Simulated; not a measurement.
Entries from a set of simulations; values are calculated unless marked as measured.

**ZrN (Fm-3m) as a reference phase**

Symmetry: Fm-3m, No. 225, cubic system. The conventional cell has a = 4.553 Å, b = 4.553 Å, c = 4.553 Å, α = 90.00°, β = 90.00°, γ = 90.00°. Nearest to Zr lie 6 N at 2.28 Å. Nearest to N lie 6 Zr at 2.28 Å. Farther neighbours and most contacts between anions are not listed.

```xyz
2
Lattice="0.0000 2.2765 2.2765 2.2765 0.0000 2.2765 2.2765 2.2765 0.0000" Properties=species:S:1:pos:R:3 pbc="T T T"
Zr    2.2765    2.2765    2.2765
N     0.0000    0.0000    0.0000
```

```yaml
method: plane-wave PAW DFT, PBEsol; relaxation of a reference phase for chemical potentials; PAW set soft_1
program: unnamed code
settings: cutoff 420 eV, 14×14×14 k-mesh, smearing width 0.05 eV, PAW set soft 1
cost: 1 run, 3 s in all on 4 threads of Arm Neoverse V2, shared host (the runs of this entry)
notes: This run has no spin polarisation although its electron count is odd.
formation_energy_from_zr_hcp_and_n_n2_molecule: -1.929 eV/atom
volume_per_atom_start_and_end: 12.08 and 11.80 Å³
cell_vectors_at_the_end_lengths: 3.219, 3.219, 3.219 Å
```

The cell shrank by 2.3 % in volume. The energy per atom is on the program's own zero and has a meaning only in differences between runs alike.

[Logs are printed without paths, hosts, clocks, repeated set-up lines and the standing remarks that a program may print on its own settings, such as how far it seeks lower states.]

[Hosts, paths, dates, database ids (printed as entryN), source tags and the programs' standing remarks are cut or masked in the printed files.]
